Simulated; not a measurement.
# Optical response of a layer of CaH2S2 (model structure), part 2 of 3

A sheet has no bulk dielectric constant, so the results for CaH2S2 (model structure) are given per area. The cell was made here by substitution or stacking, whether or not such a phase is known.

DFT, PBE, plane-wave PAW, default files, scalar-relativistic, independent-particle optical response without local fields.

So far: Set-up; Relaxation.

### Step 3. Ground state and bands

First the ground state: is it a metal or has it a gap?

This step: DFT, PBE, plane-wave PAW, default files, scalar-relativistic, ground state.

The cell differs from the one that the last finished run ended in (c 33.814 → 20.320 Å).

Input file input.yaml:

```yaml
crystal:
  lattice:
    - [4.4121855135, 0.0, 0.0]
    - [-2.2060927567, 3.8210647409, 0.0]
    - [0.0, 0.0, 20.32]
  atoms:
    - { symbol: Ca, position: [0.6666666667, 0.3333333333, 0.5] }
    - { symbol: S, position: [0.0, 0.0, 0.5645356852] }
    - { symbol: S, position: [0.3333333333, 0.6666666667, 0.4354643148] }
    - { symbol: H, position: [0.0, 0.0, 0.6309532727] }
    - { symbol: H, position: [0.3333333333, 0.6666666667, 0.3690467273] }
kpoints:
  mp_grid: { grid: [7, 7, 1] }
  band_path:
    path:
      - [0.0, 0.0, 0.0]
      - [0.5, 0.0, 0.0]
      - [0.33333333, 0.33333333, 0.0]
      - [0.0, 0.0, 0.0]
    npoints: 20
scf:
  occupations: { method: fermi_dirac, width: 0.05 }
  n_extra_bands: 9
hamiltonian:
  xc: pbe
  pseudopotentials: { kind: paw }
output:
  forces: true
  stress: true
  populations: true
  write_bands: true
  write_density: true
  write_potential: true
  elf: true
  volumetric_format: npy
```

Run with:

```console
> dft run input.yaml --threads 4 --pin off --max-ram 8192MiB --backend cpu --events-out ev --progress --plain --runs-dir out
```

Numbers of over 12 decimals in the logs are rounded to 6 here.

Output:

```text
[...]
Crystal: 5 atoms, lattice volume = 342.580 Å³
Basis set: ecut = 420 eV, 6757 PW (Γ), exchange–correlation on 60×60×288 points (8 copies of the dense FFT grid, shifted against one another)
Bands: 21, of which v1, the nominal top of the filled ones, is band 12 counted from 1 (11 counted from 0)
Symmetry: 12 space group operations
[...]
k-points: 8 of 49
[...]
SCF iter   1: F=—  HF=-3657.255528 eV  |F-HF|=—  |Δ(HF+E_count)|=         —  Δρ=1.59e-3  dr2=2.72e-2  ethr=1.77e-3  ⟨swp⟩=10.5  Hψ=1335  notcnv=0  defer=1
[...]
SCF iter   8: F=-3657.255561 eV  HF=-3657.255561 eV  |F-HF|=8.37e-10  |Δ(HF+E_count)|=   2.90e-8  Δρ=3.46e-7  dr2=5.50e-10  ethr=1.11e-10  ⟨swp⟩=10.4  Hψ=1113  notcnv=0
SCF 1 converged in 8 iterations: F = -3657.255561 eV  dr2 = 5.50e-10
[...]
NSCF: frozen V_eff on 61 k-points
WARN: The output density's exchange-correlation potential varies sharply where the density is thin. Do not read a vacuum level from v_tot or v_xc, or from such a field of the output density. On a cell that repeats whose density bears no net charge and no dipole along the vacuum's axis use v_es (v_loc + v_h of the components); under efield.dipole_correction with no amplitude use v_es + v_field, which holds any externa [...]
SCF converged after 8 iterations
an eigenvalue changed by more than its tolerance at an iteration that met the thresholds in force, so the SCF went on 1 time: the last check found none over its tolerance
Free energy (F): -3657.255561 eV
[...]
Internal energy: -3657.255561 eV  (E = F + TS)
E sigma→0 (E₀):  -3657.255561 eV
Fermi energy:    -1.149431 eV
[...]
--- Forces (eV/Å), atoms counted from 1 ---
  atom   1  Ca     0.00000000    -0.00000000     0.00000000
  atom   2  S      0.00000000    -0.00000000     0.00762445
  atom   3  S      0.00000000     0.00000000    -0.00762445
  atom   4  H      0.00000000    -0.00000000    -0.00661074
  atom   5  H     -0.00000000     0.00000000     0.00661074
  max |Σ_I F_I| component: 4.63e-18 eV/Å
--- Stress (GPa, compression-positive) ---
        0.001588       0.000000       0.000000
        0.000000       0.001588       0.000000
       -0.000000       0.000000      -0.007055
  P = ⅓ Tr σ = -0.0013 GPa (-0.013 kbar)
--- Band table (eV; the first three rows and the last of 8) ---
  k-point 0: bands = [... 8 lower, -4.1142, -4.1142, -3.0777, -3.0777, 0.7714, 1.3744, 1.3990, 1.6863, ... 5 higher]
  k-point 1: bands = [... 8 lower, -4.1168, -4.0842, -3.4486, -3.1790, 1.0274, 1.3442, 1.5148, 1.6588, ... 5 higher]
  k-point 2: bands = [... 8 lower, -4.3180, -4.0032, -3.9623, -3.4037, 1.0555, 1.5187, 1.8924, 2.1571, ... 5 higher]
  k-point 7: bands = [... 8 lower, -4.7232, -4.2294, -4.1768, -3.6127, 1.5725, 1.6478, 2.1198, 3.1911, ... 5 higher]
--- Löwdin populations: 5 sites ---
  site symbol       q [e]
     0     Ca      8.4086
     1      S      6.7674
     2      S      6.7674
     3      H      0.8463
     4      H      0.8463
  spilling = 0.015170 (of n_electrons = 24.000000)
```

The job ended after 4.4 s (4 threads of Intel Xeon Platinum 8488C (Sapphire Rapids), shared host; peak memory 0.67 GiB; 16 s of CPU time).

This step gave:

| Quantity | Value |
| --- | --- |
| free energy | -3657.2556 eV |
| Fermi energy | -1.149 eV |
| gap by band count | 3.849 eV |
| electrons | 24 |
| symmetry operations | 12 |
| gap on the k-mesh | 3.849 eV |
| gap on the path | 3.849 eV |
| least direct gap on the path | 3.849 eV |

There is a gap, 3.85 eV on the path, so no carriers' term is needed. The cell is left with forces up to 0.01 eV/Å after its relaxation.

The electronic bands at the labelled points (eV, zero at the Fermi level; v1 is the highest filled band, c1 the lowest empty one):

| point | v4 | v3 | v2 | v1 | c1 | c2 | c3 | c4 |
| --- | --- | --- | --- | --- | --- | --- | --- | --- |
| Γ | -2.96 | -2.96 | -1.93 | -1.93 | 1.92 | 2.52 | 2.55 | 2.84 |
| halfway | -3.07 | -2.88 | -2.73 | -2.19 | 2.27 | 2.54 | 2.92 | 3.19 |
| M | -3.65 | -2.92 | -2.72 | -2.51 | 1.97 | 3.30 | 3.47 | 3.95 |
| halfway | -3.62 | -3.00 | -2.92 | -2.48 | 2.29 | 3.13 | 3.37 | 4.17 |
| K | -3.61 | -3.08 | -3.08 | -2.47 | 2.87 | 2.87 | 3.08 | 4.53 |
| halfway | -3.05 | -2.99 | -2.85 | -2.27 | 2.49 | 2.55 | 2.99 | 3.21 |
| Γ | -2.96 | -2.96 | -1.93 | -1.93 | 1.92 | 2.52 | 2.55 | 2.84 |

Electrostatic potential energy in the ca plane at fractional y = 0.667, with atoms of S and H within 0.2 Å of it. With pseudopotentials it is smooth inside the atoms' cores, unlike the true potential.

Ten even steps from '0' (-25 eV) to '9' (3 eV), each cell a mean:
```
99999999999999999999999999888889999999999999
99999999999999999999999998877888999999999999
99999999999999999999999998877889999999999999
99999999999999999999999999888899999999999999
99999999999999999999999888888999999999999999
99999999999999999999987435789999999999999999
99999999999999999997553000489999999999999999
99999999999999999985010000279999999999999999
99999999999999999986121000279999999999999999
99999999999999999998875102689999999999999999
99999999999999999999998767899999999999999999
99999999999999999999999999888899999999999999
```
Atoms in or near the plane, at fractional coordinates: S at (0.44, 0.33), H at (0.37, 0.33).

Valence density in the ca plane at fractional y = 0.667, with atoms of S and H within 0.2 Å of it. It is the smooth field of the valence electrons, not physical close to the nuclei.

Ten steps, logarithmic in the rise over the least value, from '0' (0.0 e/Å³) to '9' (1.4 e/Å³), each cell a mean:
```
00000000000000000122333344555432100000000000
00000000000000000011223345566543210000000000
00000000000000000112233345565542110000000000
00000000000000001123444334455432100000000000
00000000000000012345666433343321000000000000
00000000000000124567887643222211000000000000
00000000000000246889998742211100000000000000
00000000000001258999789753111100000000000000
00000000000000258999889752111100000000000000
00000000000000135678998642222110000000000000
00000000000000023456776533333221000000000000
00000000000000001234555433444322100000000000
```
Atoms in or near the plane, at fractional coordinates: S at (0.44, 0.33), H at (0.37, 0.33).

### Step 4. Spectrum

The spectrum is a sum over vertical transitions between filled and empty bands at the fixed density, so many empty bands are needed.

This step: DFT, PBE, plane-wave PAW, default files, scalar-relativistic, independent-particle optical response without local fields.

input.yaml, the sections that differ from step 3:

```yaml
kpoints:
  mp_grid: { grid: [7, 7, 1] }
scf:
  occupations: { method: fixed }
output:
  optics:
    e_range: [0, 12]
    de: 0.05
    sigma: 0.15
    nscf_kmesh: { grid: [12, 12, 1] }
    bands: { spectra_wanted_up_to: 12 }
# crystal, hamiltonian: as in step 3
```

Output:

```text
[...]
Crystal: 5 atoms, lattice volume = 342.580 Å³
Basis set: ecut = 420 eV, 6757 PW (Γ)
Bands: 17, of which v1, the nominal top of the filled ones, is band 12 counted from 1 (11 counted from 0)
Symmetry: 12 space group operations
[...]
k-points: 8 of 49
[...]
SCF iter   1: F=—  HF=-3657.257319 eV  |F-HF|=—  |Δ(HF+E_count)|=         —  Δρ=1.57e-3  dr2=2.27e-2  ethr=1.77e-3  ⟨swp⟩=6.5  Hψ=711  notcnv=0  defer=22
[...]
SCF iter   9: F=-3657.255632 eV  HF=-3657.255632 eV  |F-HF|=8.19e-12  |Δ(HF+E_count)|=  1.23e-11  Δρ=2.21e-8  dr2=2.36e-12  ethr=1.00e-12  ⟨swp⟩=18.4  Hψ=1050  notcnv=0
SCF 1 converged in 9 iterations: F = -3657.255632 eV  dr2 = 2.36e-12
[...]
output.optics: what the bands over the 57 summed would add to eps1, eps2 and the energy-loss function is held between a lower and an upper bound (7 Lanczos steps). eps1, eps2 and their loss function (loss_summed_bands) are given on every row as the summed bands alone make them. Along an axis, on a row where the two bounds hold the loss function to about 1 % of the greater of itself and 0.5 % of |1/eps|, its cell (loss_completed) is given, with the completed eps1 and eps2 that it is formed of (a cell that is left empty reads nan in the table and null in the record). The two bounds hold it so along every axis on all 241 rows up to 12.000 eV. [rest of the remark cut]
SCF converged after 9 iterations
Free energy (F): -3657.255632 eV
[...]
Internal energy: -3657.255632 eV  (E = F + TS)
E sigma→0 (E₀):  -3657.255632 eV
Fermi energy:    -3.077648 eV
[...]
--- Band table (eV; the first three rows and the last of 8) ---
  k-point 0: bands = [... 8 lower, -4.1142, -4.1142, -3.0776, -3.0776, 0.7716, 1.3744, 1.3996, 1.6864, ... 1 higher]
  k-point 1: bands = [... 8 lower, -4.1168, -4.0842, -3.4486, -3.1790, 1.0276, 1.3444, 1.5151, 1.6588, ... 1 higher]
  k-point 2: bands = [... 8 lower, -4.3180, -4.0032, -3.9623, -3.4037, 1.0556, 1.5189, 1.8927, 2.1571, ... 1 higher]
  k-point 7: bands = [... 8 lower, -4.7232, -4.2294, -4.1768, -3.6127, 1.5725, 1.6478, 2.1198, 3.1912, ... 1 higher]
```

Run time: 21 s. Hardware: 4 threads; peak memory 1.4 GiB.

Read-outs, printed or worked out from the files:

| Property | Result |
| --- | --- |
| static polarisability along x | 1.291 Å |
| onset (0.5 % absorbance, or the direct gap if higher) | 3.851 eV |
| strongest absorbance peak | 6.993 eV |
| peak absorbance | 11.66 % |
| least direct gap on the mesh | 3.849 eV |
| bands summed | 57 |
| spectra valid up to | 15.66 eV |
| program's estimate of the k-sum error in Im epsilon | 0.04 % |
| electrons in the f-sum | 17.64 |

The absorbance of the free sheet, E ∥ x or y has structure finer than the step of the table below, so its rows give means over 0.25 eV, whole bins alone (the curve runs from 0 to 12 eV). Peaks (eV: height): 5.750: 8.80, 7.000: 11.7, 7.550: 9.87, 9.450: 8.79.

The absorbance of the free sheet, E ∥ x or y by photon energy; means over each step:

```
photon energy (eV)  absorbance of the free sheet, E ∥ x or y (%)
              3.25                                             0
              3.50                                       0.00346
              3.75                                         0.227
              4.00                                         0.777
              4.25                                          1.14
              4.50                                          4.54
              4.75                                          5.91
              5.00                                          6.28
              5.25                                          6.29
              5.50                                          6.65
              5.75                                          8.22
              6.00                                          5.46
              6.25                                          5.37
              6.50                                          6.66
              6.75                                          9.97
              7.00                                          11.2
              7.25                                          8.63
              7.50                                          9.22
              7.75                                          8.59
              8.00                                          7.65
              8.25                                          8.26
              8.50                                          6.24
              8.75                                          3.89
              9.00                                          5.98
              9.25                                          8.43
              9.50                                          8.52
              9.75                                          6.81
             10.00                                          6.39
             10.25                                          7.20
             10.50                                          6.18
             10.75                                          5.64
             11.00                                          5.87
             11.25                                          5.77
             11.50                                          4.94
             11.75                                          5.49
```

The Im polarisability per area, E ∥ x or y by photon energy; read off at these points:

photon energy (eV), Im polarisability per area, E ∥ x or y (Å) and a bar:
```
    3.500       0.00 
    3.750       0.07 #
    4.000       0.33 ###
    4.250       0.33 ###
    4.500       1.82 ##################
    4.750       2.07 #####################
    5.000       2.11 #####################
    5.250       2.01 ####################
    5.500       1.95 ####################
    5.700       2.66 ###########################
    5.750       2.64 ###########################
    6.000       1.42 ##############
    6.250       1.45 ###############
    6.500       1.64 #################
    6.750       2.65 ###########################
    7.000       2.97 ##############################
    7.250       1.96 ####################
    7.500       2.20 ######################
    7.550       2.28 #######################
    7.750       1.87 ###################
    8.000       1.58 ################
    8.250       1.76 ##################
    8.500       1.24 ############
    8.750       0.68 #######
    9.000       1.11 ###########
    9.250       1.58 ################
    9.450       1.60 ################
    9.500       1.58 ################
    9.750       1.15 ############
   10.000       1.08 ###########
   10.250       1.25 #############
   10.500       0.97 ##########
   10.750       0.87 #########
   11.000       0.89 #########
   11.250       0.85 #########
   11.500       0.70 #######
   11.750       0.78 ########
   12.000       0.80 ########
```

Re polarisability per area, E ∥ x or y against photon energy:

| photon energy (eV) | Re polarisability per area, E ∥ x or y (Å) |
| --- | --- |
| 0.0 | 1.29 |
| 0.5 | 1.30 |
| 1.0 | 1.32 |
| 1.5 | 1.36 |
| 2.0 | 1.42 |
| 2.5 | 1.52 |
| 3.0 | 1.67 |
| 3.5 | 1.95 |
| 4.0 | 2.38 |
| 4.5 | 3.20 |
| 5.0 | 1.80 |
| 5.5 | 1.56 |
| 6.0 | 0.520 |
| 6.5 | 1.55 |
| 7.0 | 0.345 |
| 7.5 | 0.186 |
| 8.0 | -0.243 |
| 8.5 | -0.779 |
| 9.0 | 0.406 |
| 9.5 | -0.367 |
| 10.0 | -0.328 |
| 10.5 | -0.516 |
| 11.0 | -0.315 |
| 11.5 | -0.411 |
| 12.0 | -0.421 |

(Part 2 of 3 ends here.)

[Logs are printed without paths, hosts, clocks, repeated set-up lines and the standing remarks that a program may print on its own settings, such as how far it seeks lower states.]

[Hosts, paths, dates, database ids (printed as entryN), source tags and the programs' standing remarks are cut or masked in the printed files.]
